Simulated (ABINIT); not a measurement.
Two runs on SnS2 (P6_3mc).

The structure is hexagonal, space group P6_3mc (No. 186). Conventional cell: a = 3.676 Å, b = 3.676 Å, c = 12.339 Å, α = 90.00°, β = 90.00°, γ = 120.00°. Nearest to Sn lie 6 S at 2.58 Å. Nearest to S lie 3 Sn at 2.58 Å. Nearest to S lie 3 Sn at 2.58 Å. Farther neighbours and most contacts between anions are not listed.

```xyz
6
Lattice="3.6758 0.0000 0.0000 -1.8379 3.1834 0.0000 0.0000 0.0000 12.3389" Properties=species:S:1:pos:R:3 pbc="T T T"
Sn    0.0000    2.1223    7.7118
Sn    1.8379    1.0611    1.5424
S     1.8379    1.0611    9.1728
S     0.0000    2.1223    3.0034
S     0.0000    0.0000    0.0813
S     0.0000    0.0000    6.2508
```

The cell and positions are those that the Materials Project relaxed with its own functionals (PBE, PBE+U or r2SCAN), kept fixed. This is not the form that SnS2 usually takes at ambient conditions.

The first (ABINIT, G0W0 on LDA, norm-conserving files, 3×3×1 mesh, 232 bands, screening to 106.1 eV, Godby-Needs plasmon pole) moved the gap on the mesh from 1.80 eV to 2.94 eV.

What gap does the second give (ABINIT, evGW on LDA, norm-conserving files, 3×3×1 mesh, 232 bands, screening to 106.1 eV, Godby-Needs plasmon pole, carried to self-consistency)?

3.28 eV, that is +0.34 eV from the first. Updating W too weakens the screening and widens the gap further.

A denser mesh or path gives a starting gap of 1.23 eV: the GW mesh misses a band edge, so its gaps are not the fundamental one.

The 3×3×1 mesh is coarse for this cell, which bears on the long-range parts of exchange and screening.

Measured cost of this study's runs, whether or not they are used above (ABINIT, LDA, SnS2, 6 atoms, cutoff 38 Ha), on shared hosts:

| run | k-mesh | bands | screening cutoff | frequencies | hardware | runs | wall time |
| --- | --- | --- | --- | --- | --- | --- | --- |
| SCF | 6×6×2 | – | – | – | 4 MPI ranks of Arm Neoverse V1 | 1 | 79 s |
| states at fixed density | 3×3×1 | 254 | – | – | 3 MPI ranks of Arm Neoverse V1 | 1 | 2.5 min |
| screening | 3×3×1 | 232 | 3.9 Ha | plasmon pole | 4 MPI ranks of Arm Neoverse V1 | 1 | 78 s |
| G0W0 self-energy | 3×3×1 | 232 | 3.9 Ha | plasmon pole | 4 MPI ranks of Arm Neoverse V1 | 1 | 20 s |
| screening, one cycle | 3×3×1 | 232 | 3.9 Ha | plasmon pole | 4 MPI ranks of Arm Neoverse V1 | 4 | 26 to 58 s each |
| evGW self-energy, one cycle | 3×3×1 | 232 | 3.9 Ha | plasmon pole | 4 MPI ranks of Arm Neoverse V1 | 2 | 96 s each |

Each time is that of one step. Some steps read the files of earlier runs, which need not all be listed here.

[Paths, hosts, dates, memory and timing lines, banners, echoed tables and standing remarks are left out of the program output.]

[Logs are printed without paths, hosts, clocks, repeated set-up lines and the standing remarks that a program may print on its own settings, such as how far it seeks lower states.]

[Runs of the session that timed out or met a known fault of the program may be left out.]

[Hosts, paths, dates, database ids (printed as entryN), source tags and the programs' standing remarks are cut or masked in the printed files.]

[G0W0 gaps are taken among the corrected bands and points alone; a level outside them can change the order at an edge.]

[Where the unnamed code stands beside ABINIT at settings called matched, ABINIT's density can come from a denser mesh and the files from another edition; pairs whose starting gaps differed by over 0.03 eV were left out, so agreement reads better than it is.]
